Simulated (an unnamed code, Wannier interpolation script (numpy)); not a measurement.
# Au: Hall response under strain

Aim: follow the Hall conductivities of Au as the cell is strained.

Calculated with the unnamed code; PBEsol, plane waves, spinors with spin–orbit coupling; Wannier interpolation.

Most raw output is cut from this account.

The database entry behind the starting cell differs from later determinations by our own check (0.1 to 0.3 % short, probably kX units), so it need not match the best structure at ambient conditions.

**1. Set-up**

The structure is cubic, space group Fm-3m (No. 225). Conventional cell: a = 4.070 Å, b = 4.070 Å, c = 4.070 Å, α = 90.00°, β = 90.00°, γ = 90.00°. Nearest to Au lie 12 Au at 2.88 Å.

The cell is taken from the Crystallography Open Database. 

**2. The state with spin–orbit coupling, the unnamed code**

A spin Hall current needs spin–orbit coupling here, so the states are spinors from the start. The run fixes the density and the energy scale for the windows of the Wannier step. A path through the zone is solved too, as a test for the model.

Contents of input.yaml:

```yaml
crystal:
  lattice:
    - [0.0, 2.035, 2.035]
    - [2.035, 0.0, 2.035]
    - [2.035, 2.035, 0.0]
  atoms:
    - { symbol: Au, position: [0.0, 0.0, 0.0] }
kpoints:
  mp_grid: { grid: [9, 9, 9] }
  band_path:
    path:
      - [0.0, 0.0, 0.0]
      - [0.5, 0.0, 0.5]
      - [0.625, 0.25, 0.625]
      - [0.375, 0.375, 0.75]
      - [0.0, 0.0, 0.0]
      - [0.5, 0.5, 0.5]
    npoints: 15
scf:
  occupations: { method: fermi_dirac, width: 0.05 }
  n_extra_bands: 9
  max_iter: 120
hamiltonian:
  xc: pbesol
magnetization:
  noncollinear: true
  spin_orbit: true
output:
  write_bands: true
  eigenvalues: true
checkpoint:
  write: ck
```

Command:

```
dft run input.yaml --threads 2 --pin off --max-ram 5120MiB --backend cpu --events-out ev --progress --plain --runs-dir out
```

It took 3.2 s on 2 threads of Arm Neoverse V1, shared host; peak memory 0.31 GiB; 6 s of CPU time.

Read from the output:

```yaml
fermi_energy: 20.65 eV
```

The run, held to time reversal, converged; its Fermi energy lies at 20.65 eV on this program's zero.

**3. The Wannier set**

The dense sums are done on a tight-binding model made from this coarse mesh. The frozen window covers the Fermi energy, where the model has to be best; the outer window reaches high to give the trial orbitals states to project on.

Trial orbitals: Au 6s, Au 6p and Au 5d (18 spinor functions). The windows are counted from the Fermi energy of the run before: outer to 37.9 eV above it, frozen to 3.0 eV.

input.yaml, the sections that differ from step 2:

```yaml
kpoints:
  mp_grid: { grid: [9, 9, 9] }
checkpoint:
  read: ck
output:
  wannier:
    kmesh: [6, 6, 6]
    projections:
      - { species: Au, l: s, shell: 6 }
      - { species: Au, l: p, shell: 6 }
      - { species: Au, l: d, shell: 5 }
    seedname: w
    disentanglement: { window: [10.58, 58.5], frozen_window: [10.58, 23.65] }
# crystal, scf, hamiltonian, magnetization: as in step 2
```

It took 9.7 s on 2 threads; peak memory 0.57 GiB; 17 s of CPU time.

The run wrote the overlaps, projections and energies for the next step.

**4. Interpolation on dense meshes**

The spin Berry curvature peaks sharply where spin–orbit coupling splits states near the Fermi energy, so the sum is repeated on finer meshes, and a temperature smooths the occupation step.

A script picks the subspace from the projections, lowers the spread by a short descent, and takes spin and orbital operators from the orthonormalised projections. Pairs of states closer than 0.02 eV are damped in the spin and orbital sums (the key broadening serves the optics alone). Meshes are rounded to multiples of the Wannier mesh, and the results are averaged over the point group, which imposes its zeros and equalities. The tops of the windows are set anew from the energies on the Wannier mesh. 

Contents of berry.in:

```
seed = w
model = projections
fermi_energy = 20.65352
temperature = 300
threads = 2
electrons = 11
meshes = 36 36 36  72 72 72  108 108 108
reduce_mesh = true
outer_window = 10.58 57.81
frozen_window = 10.58 23.65
subspace_iterations = 15
spread_steps = 150
start = atomic
broadening = 0.1
bands_file = bands.tsv
path = 0 0 0  0.5 0 0.5  0.625 0.25 0.625  0.375 0.375 0.75  0 0 0  0.5 0.5 0.5
check_window = 1.5
```

Command:

```
python berry.py berry.in
```

It took 38 s on 2 threads; peak memory 0.33 GiB; 70 s of CPU time.

Counting electrons on the dense mesh moves the Fermi energy by +197 meV from the typed one; the mesh and smearing of the self-consistent run and the miss of the model all enter. All sums of the script use the moved value.

The model follows the run's bands within 1.5 eV of the Fermi energy to 24 meV r.m.s. and 65 meV at worst, inside the 50 and 400 meV that were set as limits.

On the meshes from coarse to fine the spin Hall component z:xy at 300 K reads 378, 378 and 379 (hbar/e) S/cm. The last step changes it by under 1 %, so at the Fermi energy the sum has settled for this model.

T = 300 K, mesh [108, 108, 108]. The spin Hall conductivity, z:xy = x:yz = y:zx by shift of the Fermi energy, zero at the neutral filling:

shift of the Fermi energy (eV), spin Hall conductivity, z:xy = x:yz = y:zx ((hbar/e) S/cm) and a bar from the least value:
```
    -1.50       1344 ##############################
    -1.35       1084 #######################
    -1.20        907 ##################
    -1.05        777 ###############
    -0.95        713 #############
    -0.80        632 ###########
    -0.65        566 #########
    -0.50        510 ########
    -0.35        463 ######
    -0.20        423 #####
    -0.05        389 ####
     0.00        379 ####
     0.05        369 ####
     0.20        342 ###
     0.35        320 ###
     0.50        300 ##
     0.65        284 ##
     0.80        269 #
     0.95        256 #
     1.05        249 #
     1.20        239 
     1.35        232 
     1.50        226
```

**5. Self-consistent run, the unnamed code**

The cell is changed (axial strain +0.080, counted from the unstrained cell), and the chain is run anew.

The cell differs from the one that the last finished run ended in (a 2.878 → 2.944 Å, b 2.878 → 2.944 Å, c 2.878 → 2.769 Å, α 60.0 → 61.9°, β 60.0 → 61.9°, γ 60.0 → 56.1°).

input.yaml, the sections that differ from step 3:

```yaml
crystal:
  lattice:
    - [0.0, 1.95817966, 2.1978]
    - [1.95817966, 0.0, 2.1978]
    - [1.95817966, 1.95817966, 0.0]
  atoms:
    - { symbol: Au, position: [0.0, 0.0, 0.0] }
kpoints:
  mp_grid: { grid: [9, 9, 9] }
  band_path:
    path:
      - [0.0, 0.0, 0.0]
      - [0.0, 0.5, 0.5]
      - [0.25, 0.75, 0.5]
      - [0.0, 0.5, 0.0]
      - [0.0, 0.0, 0.0]
      - [0.5, 0.5, 0.0]
    npoints: 15
output:
  write_bands: true
  eigenvalues: true
checkpoint:
  write: ck
# scf, hamiltonian, magnetization: as in step 3
```

Command:

```
dft run input.yaml --threads 2 --pin off --max-ram 5120MiB --backend cpu --events-out ev --progress --plain --runs-dir out
```

Wall time 4.8 s (2 threads); peak memory 0.35 GiB.

Read from the output:

| Property | Result |
| --- | --- |
| Fermi energy | 20.92 eV |

The run, held to time reversal, converged; its Fermi energy lies at 20.92 eV on this program's zero.

**6. Wannier functions**

The Wannier step is made anew for this run.

Trial orbitals: Au 6s, Au 6p and Au 5d (18 spinor functions). The windows are counted from the Fermi energy of the run before: outer to 37.9 eV above it, frozen to 3.0 eV.

input.yaml, the sections that differ from step 5:

```yaml
kpoints:
  mp_grid: { grid: [9, 9, 9] }
checkpoint:
  read: ck
output:
  wannier:
    kmesh: [6, 6, 6]
    projections:
      - { species: Au, l: s, shell: 6 }
      - { species: Au, l: p, shell: 6 }
      - { species: Au, l: d, shell: 5 }
    seedname: w
    disentanglement: { window: [10.59, 58.77], frozen_window: [10.59, 23.92] }
# crystal, scf, hamiltonian, magnetization: as in step 5
```

It took 15 s on 2 threads; peak memory 0.6 GiB; 26 s of CPU time.

The run wrote the overlaps, projections and energies for the next step.

**7. Interpolation on dense meshes**

The script again builds its own model from the overlaps and sums it.

Contents of berry.in:

```
seed = w
model = projections
fermi_energy = 20.92096
temperature = 300
threads = 2
electrons = 11
meshes = 30 30 30  60 60 60  90 90 90
reduce_mesh = true
outer_window = 10.59 54.59
frozen_window = 10.59 23.92
subspace_iterations = 15
spread_steps = 150
start = atomic
broadening = 0.1
bands_file = bands.tsv
path = 0 0 0  0 0.5 0.5  0.25 0.75 0.5  -0 0.5 0  0 0 0  0.5 0.5 0
check_window = 1.5
```

Command:

```
python berry.py berry.in
```

The job ended after 40 s (2 threads; peak memory 0.36 GiB; 75 s of CPU time).

Counting electrons on the dense mesh moves the Fermi energy by -89 meV from the typed one; the mesh and smearing of the self-consistent run and the miss of the model all enter. All sums of the script use the moved value.

The model follows the run's bands within 1.5 eV of the Fermi energy to 21 meV r.m.s. and 78 meV at worst, inside the 50 and 400 meV that were set as limits.

On the meshes from coarse to fine the spin Hall component z:xy at 300 K reads 394, 394 and 394 (hbar/e) S/cm. The last step changes it by under 1 %, so at the Fermi energy the sum has settled for this model.

**8. The state with spin–orbit coupling, the unnamed code**

The cell is changed (volume strain +0.060, counted from the unstrained cell), and the chain is run anew.

The cell differs from the one that the last finished run ended in (a 2.944 → 2.934 Å, b 2.944 → 2.934 Å, c 2.769 → 2.934 Å, α 61.9 → 60.0°, β 61.9 → 60.0°, γ 56.1 → 60.0°).

input.yaml, the sections that differ from step 6:

```yaml
crystal:
  lattice:
    - [0.0, 2.07491209, 2.07491209]
    - [2.07491209, 0.0, 2.07491209]
    - [2.07491209, 2.07491209, 0.0]
  atoms:
    - { symbol: Au, position: [0.0, 0.0, 0.0] }
kpoints:
  mp_grid: { grid: [9, 9, 9] }
  band_path:
    path:
      - [0.0, 0.0, 0.0]
      - [0.5, 0.0, 0.5]
      - [0.625, 0.25, 0.625]
      - [0.375, 0.375, 0.75]
      - [0.0, 0.0, 0.0]
      - [0.5, 0.5, 0.5]
    npoints: 15
output:
  write_bands: true
  eigenvalues: true
checkpoint:
  write: ck
# scf, hamiltonian, magnetization: as in step 6
```

Command:

```
dft run input.yaml --threads 2 --pin off --max-ram 5120MiB --backend cpu --events-out ev --progress --plain --runs-dir out
```

Elapsed: 3.7 s, on 2 threads; peak memory 0.31 GiB; 6.9 s of CPU time.

Read from the output:

| Property | Result |
| --- | --- |
| Fermi energy | 19.18 eV |

The run, held to time reversal, converged; its Fermi energy lies at 19.18 eV on this program's zero.

**9. Wannier functions**

Trial orbitals: Au 6s, Au 6p and Au 5d (18 spinor functions). The windows are counted from the Fermi energy of the run before: outer to 36.4 eV above it, frozen to 3.0 eV.

input.yaml, the sections that differ from step 8:

```yaml
kpoints:
  mp_grid: { grid: [9, 9, 9] }
checkpoint:
  read: ck
output:
  wannier:
    kmesh: [6, 6, 6]
    projections:
      - { species: Au, l: s, shell: 6 }
      - { species: Au, l: p, shell: 6 }
      - { species: Au, l: d, shell: 5 }
    seedname: w
    disentanglement: { window: [9.6, 55.59], frozen_window: [9.6, 22.18] }
# crystal, scf, hamiltonian, magnetization: as in step 8
```

Run time: 10 s. Hardware: 2 threads; peak memory 0.55 GiB.

The run wrote the overlaps, projections and energies for the next step.

**10. Sums over the zone**

Contents of berry.in:

```
seed = w
model = projections
fermi_energy = 19.18432
temperature = 300
threads = 2
electrons = 11
meshes = 30 30 30  72 72 72  102 102 102
reduce_mesh = true
outer_window = 9.6 54.90
frozen_window = 9.6 22.18
subspace_iterations = 15
spread_steps = 150
start = atomic
l_leaves_out = 2  # p shells of the metals
broadening = 0.1
bands_file = bands.tsv
path = 0 0 0  0.5 0 0.5  0.625 0.25 0.625  0.375 0.375 0.75  0 0 0  0.5 0.5 0.5
check_window = 1.5
```

Command:

```
python berry.py berry.in
```

Wall time 31 s (2 threads); peak memory 0.33 GiB.

Counting electrons on the dense mesh moves the Fermi energy by +63 meV from the typed one; the mesh and smearing of the self-consistent run and the miss of the model all enter. All sums of the script use the moved value.

The model follows the run's bands within 1.5 eV of the Fermi energy to 24 meV r.m.s. and 65 meV at worst, inside the 50 and 400 meV that were set as limits.

On the meshes from coarse to fine the spin Hall component z:xy at 300 K reads 368, 368 and 368 (hbar/e) S/cm. The last step changes it by under 1 %, so at the Fermi energy the sum has settled for this model.

**11. Side by side**

| run | spin Hall conductivity ((hbar/e) S/cm) | miss along the path near the Fermi energy, r.m.s. (eV) | core-minutes |
| --- | --- | --- | --- |
| unstrained | 379 | 0.0239 | 1.7 |
| axial strain +0.080 | 394 | 0.0215 | 2.0 |
| volume strain +0.060 | 368 | 0.0237 | 1.5 |

The runs together, line z:xy. The spin Hall conductivity, z:xy by shift of the Fermi energy, zero at the neutral filling; values in (hbar/e) S/cm:

| shift of the Fermi energy (eV) | unstrained | axial strain +0.080 | volume strain +0.060 |
| --- | --- | --- | --- |
| -1.50 | 1344 | 1131 | 1339 |
| -1.35 | 1084 | 1030 | 1065 |
| -1.20 | 907 | 915 | 879 |
| -1.05 | 777 | 764 | 752 |
| -0.95 | 713 | 701 | 692 |
| -0.80 | 632 | 626 | 616 |
| -0.65 | 566 | 565 | 552 |
| -0.50 | 510 | 516 | 497 |
| -0.35 | 463 | 476 | 451 |
| -0.20 | 423 | 438 | 412 |
| -0.05 | 389 | 404 | 378 |
| 0.00 | 379 | 394 | 368 |
| 0.05 | 369 | 384 | 359 |
| 0.20 | 342 | 356 | 333 |
| 0.35 | 320 | 331 | 311 |
| 0.50 | 300 | 309 | 293 |
| 0.65 | 284 | 289 | 277 |
| 0.80 | 269 | 270 | 264 |
| 0.95 | 256 | 254 | 253 |
| 1.05 | 249 | 244 | 247 |
| 1.20 | 239 | 229 | 239 |
| 1.35 | 232 | 214 | 234 |
| 1.50 | 226 | 200 | 230 |

The three components z:xy, x:yz and y:zx, in (ħ/e) S/cm:

| run | z:xy | x:yz | y:zx |
| --- | --- | --- | --- |
| unstrained | 379 | 379 | 379 |
| axial strain +0.080 | 394 | 365 | 367 |
| volume strain +0.060 | 368 | 368 | 368 |

**12. Summary of results**

```yaml
spin_hall_conductivity_z_xy_unstrained: 379 (hbar/e) S/cm
spin_hall_conductivity_z_xy_axial_strain_plus_0p080: 394 (hbar/e) S/cm
spin_hall_conductivity_z_xy_volume_strain_plus_0p060: 368 (hbar/e) S/cm
```

The component that moves most, z:xy, spans 368 to 394 (ħ/e) S/cm over the 3 runs whose values stand. The key l_leaves_out is set in some of the runs alone, so the orbital Hall values in their logs rest on different operators. Axial strain changes the main axis by the stated share at fixed volume. Only the intrinsic part is computed; wherever there are carriers, scattering adds side-jump and skew parts of either sign.

[Logs and program files are shortened in this print: banners, set-up blocks, solver, clock and traceback lines can be left out without a mark of their own.]

[Logs are printed without paths, hosts, clocks, repeated set-up lines and the standing remarks that a program may print on its own settings, such as how far it seeks lower states.]

[Hosts, paths, dates, database ids (printed as entryN), source tags and the programs' standing remarks are cut or masked in the printed files.]

[Where a cell is said to come from a database of computed structures, the database is the Materials Project.]

[Lattice constants of own cells that a recipe calls measured were typed without a cited source.]
